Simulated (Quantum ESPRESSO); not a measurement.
## Ba2FeReO6: which magnetic order is lowest

A self-consistent run ends on one state, which hangs on the start. Several orders of Ba2FeReO6 are started in Quantum ESPRESSO and their energies compared.

Main program and level: Quantum ESPRESSO 7.5; PBEsol; plane waves with GBRV 1.5 PBEsol potentials, no spin-orbit coupling.

## Step 1: Set-up

Symmetry: Fm-3m, No. 225, cubic system. The conventional cell has a = 8.159 Å, b = 8.159 Å, c = 8.159 Å, α = 90.00°, β = 90.00°, γ = 90.00°. Nearest to Ba lie 12 O at 2.89 Å. Nearest to Fe lie 6 O at 2.10 Å. Re has 6 O at 1.98 Å nearest. Nearest to O lie 1 Re at 1.98 Å and 1 Fe at 2.10 Å and 4 Ba at 2.89 Å. Farther neighbours and most contacts between anions are not listed.

The cell comes from Materials Project 2023-11-01, a database of computed structures, and need not be the stable phase.

## Step 2: Run 1 (ferro ++)

The signs are those of the starting moments on the seeded atoms, the atoms that are given a moment.

File pw.in:

```
&CONTROL
  calculation = 'scf'
  prefix = 'pwscf'
  outdir = './tmp'
  pseudo_dir = './pseudo'
  disk_io = 'nowf'
/
&SYSTEM
  ibrav = 0
  nat = 10
  ntyp = 4
  ecutwfc = 40
  ecutrho = 280
  nbnd = 60
  occupations = 'smearing'
  smearing = 'fd'
  degauss = 0.00367493
  nspin = 2
  starting_magnetization(1) = 0
  starting_magnetization(2) = 0.25
  starting_magnetization(3) = 0.1333
  starting_magnetization(4) = 0
/
&ELECTRONS
  conv_thr = 2d-08
  electron_maxstep = 150
  mixing_beta = 0.3
/
ATOMIC_SPECIES
Ba    137.3270 ba_pbesol_v1.uspp.F.UPF
Fe     55.8450 fe_pbesol_v1.5.uspp.F.UPF
Re    186.2070 re_pbesol_v1.2.uspp.F.UPF
O      15.9990 o_pbesol_v1.2.uspp.F.UPF
CELL_PARAMETERS angstrom
   0.0000000000    4.0796711311    4.0796711311
   4.0796711311    0.0000000000    4.0796711311
   4.0796711311    4.0796711311    0.0000000000
ATOMIC_POSITIONS crystal
Ba      0.2500000000    0.2500000000    0.2500000000
Ba      0.7500000000    0.7500000000    0.7500000000
Fe      0.0000000000    0.0000000000    0.0000000000
Re      0.5000000000    0.5000000000    0.5000000000
O       0.7431390000    0.2568610000    0.7431390000
O       0.2568610000    0.7431390000    0.2568610000
O       0.2568610000    0.7431390000    0.7431390000
O       0.2568610000    0.2568610000    0.7431390000
O       0.7431390000    0.2568610000    0.2568610000
O       0.7431390000    0.7431390000    0.2568610000
K_POINTS automatic
4 4 4 0 0 0
```

The run is started by

```
$ OMP_NUM_THREADS=1 mpirun -n 4 pw.x -nk 4 -in pw.in > pw.out
```

Log:

```text
Program PWSCF v.7.5 starts

     Message from routine setup:
     using ibrav=0 with symmetry is DISCOURAGED, use correct ibrav instead

     K-points division:     npool     =       4
     Subspace diagonalization in iterative solution of the eigenvalue problem:

     G-vector sticks info
     --------------------
     sticks:   dense  smooth     PW     G-vecs:    dense   smooth      PW
     Sum        2287    1303    379                72377    31139    4909

     Using Slab Decomposition

     bravais-lattice index     =            0
     lattice parameter (alat)  =      10.9028  a.u.
     unit-cell volume          =     916.4358 (a.u.)^3
     number of atoms/cell      =           10
     number of atomic types    =            4
     number of electrons       =        87.00
     number of Kohn-Sham states=           60
     kinetic-energy cutoff     =      40.0000  Ry
     charge density cutoff     =     280.0000  Ry
     scf convergence threshold =      2.0E-08
     mixing beta               =       0.3000
     number of iterations used =            8  plain     mixing
     Exchange-correlation= SLA  PW   PSX  PSC
                           (   1   4  10   8   0   0   0)

     celldm(1)=  10.902824  celldm(2)=   0.000000  celldm(3)=   0.000000
     celldm(4)=   0.000000  celldm(5)=   0.000000  celldm(6)=   0.000000

     crystal axes: (cart. coord. in units of alat)
               a(1) = (   0.000000   0.707107   0.707107 )
               a(2) = (   0.707107   0.000000   0.707107 )
               a(3) = (   0.707107   0.707107   0.000000 )

     reciprocal axes: (cart. coord. in units 2 pi/alat)
               b(1) = ( -0.707107  0.707107  0.707107 )
               b(2) = (  0.707107 -0.707107  0.707107 )
               b(3) = (  0.707107  0.707107 -0.707107 )

     PseudoPot. # 1 for Ba read from file:
     ba_pbesol_v1.uspp.F.UPF
     Pseudo is Ultrasoft + core correction, Zval = 10.0
     Generated by new atomic code, or converted to UPF format
     Using radial grid of  907 points,  7 beta functions with:
                l(1) =   0
                l(2) =   0
                l(3) =   1
                l(4) =   1
                l(5) =   2
                l(6) =   2
                l(7) =   3
     Q(r) pseudized with  6 coefficients,  rinner =    1.700   1.700   1.700
                                                       1.700   1.700   1.700
                                                       1.700

     PseudoPot. # 2 for Fe read from file:
     fe_pbesol_v1.5.uspp.F.UPF
     Pseudo is Ultrasoft + core correction, Zval = 16.0
     Generated by new atomic code, or converted to UPF format
     Using radial grid of  861 points,  6 beta functions with:
                l(1) =   0
                l(2) =   0
                l(3) =   1
                l(4) =   1
                l(5) =   2
                l(6) =   2
     Q(r) pseudized with  8 coefficients,  rinner =    1.000   1.000   1.000
                                                       1.000   1.000

     PseudoPot. # 3 for Re read from file:
     re_pbesol_v1.2.uspp.F.UPF
     Pseudo is Ultrasoft + core correction, Zval = 15.0
     Generated by new atomic code, or converted to UPF format
     Using radial grid of  981 points,  8 beta functions with:
                l(1) =   0
                l(2) =   0
                l(3) =   1
                l(4) =   1
                l(5) =   2
                l(6) =   2
                l(7) =   3
                l(8) =   3
     Q(r) pseudized with  8 coefficients,  rinner =    1.150   1.150   1.150
                                                       1.150   1.150   1.150
                                                       1.150

     PseudoPot. # 4 for O  read from file:
     o_pbesol_v1.2.uspp.F.UPF
     Pseudo is Ultrasoft + core correction, Zval =  6.0
     Generated by new atomic code, or converted to UPF format
     Using radial grid of  737 points,  5 beta functions with:
                l(1) =   0
                l(2) =   0
                l(3) =   1
                l(4) =   1
                l(5) =   2
     Q(r) pseudized with  8 coefficients,  rinner =    0.900   0.900   0.900
                                                       0.900   0.900

     atomic species   valence    mass     pseudopotential
     Ba               10.00   137.32700     Ba( 1.00)
     Fe               16.00    55.84500     Fe( 1.00)
     Re               15.00   186.20700     Re( 1.00)
     O                 6.00    15.99900     O ( 1.00)

     Starting magnetic structure
     atomic species   magnetization
     Ba              0.000
     Fe              0.250
     Re              0.133
     O               0.000

     48 Sym. Ops., with inversion, found

   Cartesian axes

     site n.     atom                  positions (alat units)
         1        Ba     tau(   1) = (   0.3535534   0.3535534   0.3535534  )
         2        Ba     tau(   2) = (   1.0606602   1.0606602   1.0606602  )
         3        Fe     tau(   3) = (   0.0000000   0.0000000   0.0000000  )
         4        Re     tau(   4) = (   0.7071068   0.7071068   0.7071068  )
         5        O      tau(   5) = (   0.7071068   1.0509573   0.7071068  )
         6        O      tau(   6) = (   0.7071068   0.3632563   0.7071068  )
         7        O      tau(   7) = (   1.0509573   0.7071068   0.7071068  )
         8        O      tau(   8) = (   0.7071068   0.7071068   0.3632563  )
         9        O      tau(   9) = (   0.3632563   0.7071068   0.7071068  )
        10        O      tau(  10) = (   0.7071068   0.7071068   1.0509573  )

     number of k points=     8  Fermi-Dirac smearing, width (Ry)=  0.0037
                       cart. coord. in units 2pi/alat
        k(    1) = (   0.0000000   0.0000000   0.0000000), wk =   0.0156250
        k(    2) = (   0.1767767   0.1767767  -0.1767767), wk =   0.1250000
        k(    3) = (  -0.3535534  -0.3535534   0.3535534), wk =   0.0625000
        k(    4) = (   0.3535534   0.0000000   0.0000000), wk =   0.0937500
        k(    5) = (  -0.1767767  -0.5303301   0.5303301), wk =   0.3750000
        k(    6) = (   0.0000000  -0.3535534   0.3535534), wk =   0.1875000
        k(    7) = (  -0.7071068   0.0000000   0.0000000), wk =   0.0468750
        k(    8) = (  -0.7071068   0.3535534   0.0000000), wk =   0.0937500

     Dense  grid:    72377 G-vectors     FFT dimensions: (  60,  60,  60)

     Smooth grid:    31139 G-vectors     FFT dimensions: (  45,  45,  45)

     Check: negative core charge=   -0.000011
     Generating pointlists ...
     new r_m :   0.2063 (alat units)  2.2491 (a.u.) for type    1
     new r_m :   0.1498 (alat units)  1.6337 (a.u.) for type    2
     new r_m :   0.1418 (alat units)  1.5464 (a.u.) for type    3
     new r_m :   0.1418 (alat units)  1.5464 (a.u.) for type    4

     Initial potential from superposition of free atoms

     starting charge      85.4723, renormalised to      87.0000

     negative rho (up, down):  1.748E-01 1.565E-01
     Starting wfcs are   76 randomized atomic wfcs

     Self-consistent Calculation

     iteration #  1     ecut=    40.00 Ry     beta= 0.30
     Davidson diagonalization with overlap
     ethr =  1.00E-02,  avg # of iterations =  2.0

     negative rho (up, down):  1.761E-01 1.632E-01

     total energy              =    -773.10716183 Ry
     estimated scf accuracy    <       6.10580691 Ry

     total magnetization       =     3.00 Bohr mag/cell
     absolute magnetization    =     3.03 Bohr mag/cell

     iteration #  2     ecut=    40.00 Ry     beta= 0.30
     Davidson diagonalization with overlap
     ethr =  7.02E-03,  avg # of iterations =  2.3

     negative rho (up, down):  1.712E-01 1.603E-01

     total energy              =    -772.58464063 Ry
     estimated scf accuracy    <      32.30722081 Ry

     total magnetization       =     0.96 Bohr mag/cell
     absolute magnetization    =     1.07 Bohr mag/cell

     iteration #  3     ecut=    40.00 Ry     beta= 0.30
     Davidson diagonalization with overlap
     ethr =  7.02E-03,  avg # of iterations =  2.1

     negative rho (up, down):  1.686E-01 1.607E-01

     total energy              =    -774.89254669 Ry
     estimated scf accuracy    <       2.36938119 Ry

     total magnetization       =     2.92 Bohr mag/cell
     absolute magnetization    =     2.98 Bohr mag/cell

     [... further iterations left out ...]

     iteration # 16     ecut=    40.00 Ry     beta= 0.30
     Davidson diagonalization with overlap
     ethr =  2.39E-09,  avg # of iterations =  2.0

     negative rho (up, down):  1.706E-01 1.537E-01

     total energy              =    -775.01058919 Ry
     estimated scf accuracy    <       0.00000091 Ry

     total magnetization       =     3.00 Bohr mag/cell
     absolute magnetization    =     5.09 Bohr mag/cell

     iteration # 17     ecut=    40.00 Ry     beta= 0.30
     Davidson diagonalization with overlap
     ethr =  1.05E-09,  avg # of iterations =  1.0

     negative rho (up, down):  1.705E-01 1.538E-01

     total energy              =    -775.01058943 Ry
     estimated scf accuracy    <       0.00000025 Ry

     total magnetization       =     3.00 Bohr mag/cell
     absolute magnetization    =     5.08 Bohr mag/cell

     iteration # 18     ecut=    40.00 Ry     beta= 0.30
     Davidson diagonalization with overlap
     ethr =  2.82E-10,  avg # of iterations =  2.8

     negative rho (up, down):  1.706E-01 1.538E-01

     total energy              =    -775.01058984 Ry
     estimated scf accuracy    <       0.00000003 Ry

     total magnetization       =     3.00 Bohr mag/cell
     absolute magnetization    =     5.08 Bohr mag/cell

     iteration # 19     ecut=    40.00 Ry     beta= 0.30
     Davidson diagonalization with overlap
     ethr =  3.23E-11,  avg # of iterations =  2.5

     negative rho (up, down):  1.705E-01 1.538E-01

     Magnetic moment per site  (integrated on atomic sphere of radius R)
     atom   1 (R=0.206)  charge=  6.9660  magn= -0.0087
     atom   2 (R=0.206)  charge=  6.9660  magn= -0.0087
     atom   3 (R=0.150)  charge= 13.3258  magn=  3.5334
     atom   4 (R=0.142)  charge=  9.5224  magn= -0.5442
     atom   5 (R=0.142)  charge=  5.4113  magn=  0.0395
     atom   6 (R=0.142)  charge=  5.4113  magn=  0.0395
     atom   7 (R=0.142)  charge=  5.4113  magn=  0.0395
     atom   8 (R=0.142)  charge=  5.4113  magn=  0.0395
     atom   9 (R=0.142)  charge=  5.4113  magn=  0.0395
     atom  10 (R=0.142)  charge=  5.4113  magn=  0.0395

     End of self-consistent calculation

     [... lines left out ...]
     the Fermi energy is    12.3869 ev

!    total energy              =    -775.01058988 Ry
     estimated scf accuracy    <          4.0E-09 Ry
     smearing contrib. (-TS)   =      -0.00105663 Ry
     internal energy E=F+TS    =    -775.00953325 Ry

     The total energy is F=E-TS. E is the sum of the following terms:
     one-electron contribution =    -299.48838285 Ry
     hartree contribution      =     199.19439655 Ry
     xc contribution           =    -179.53691642 Ry
     ewald contribution        =    -495.17863053 Ry

     total magnetization       =     3.00 Bohr mag/cell
     absolute magnetization    =     5.08 Bohr mag/cell

     convergence has been achieved in  19 iterations

=------------------------------------------------------------------------------=
   JOB DONE.
=------------------------------------------------------------------------------=
```

Wall time 53 s (4 MPI ranks of Intel Xeon Platinum 8488C (Sapphire Rapids), shared host); peak memory 1.3 GiB.

Spin moment in the atom's sphere by atom:

```csv
atom,spin moment in the atom's sphere (μB)
Ba1,-0.01
Ba2,-0.01
Fe3,3.53
Re4,-0.54
O5,0.04
O6,0.04
O7,0.04
O8,0.04
O9,0.04
O10,0.04
```

This step gave:

```
smearing term TS       : 0.01438 eV
magnetization          : 3.002 μB
absolute magnetization : 5.082 μB
final state            : ferrimagnetic
```

The typed signs were not kept.

(Continued in part 2 of 2.)

[Logs and program files are shortened in this print: banners, set-up blocks, solver, clock and traceback lines can be left out without a mark of their own.]

[Logs are printed without paths, hosts, clocks, repeated set-up lines and the standing remarks that a program may print on its own settings, such as how far it seeks lower states.]

[Hosts, paths, dates, database ids (printed as entryN), source tags and the programs' standing remarks are cut or masked in the printed files.]

[Where a cell is said to come from a database of computed structures, the database is the Materials Project.]
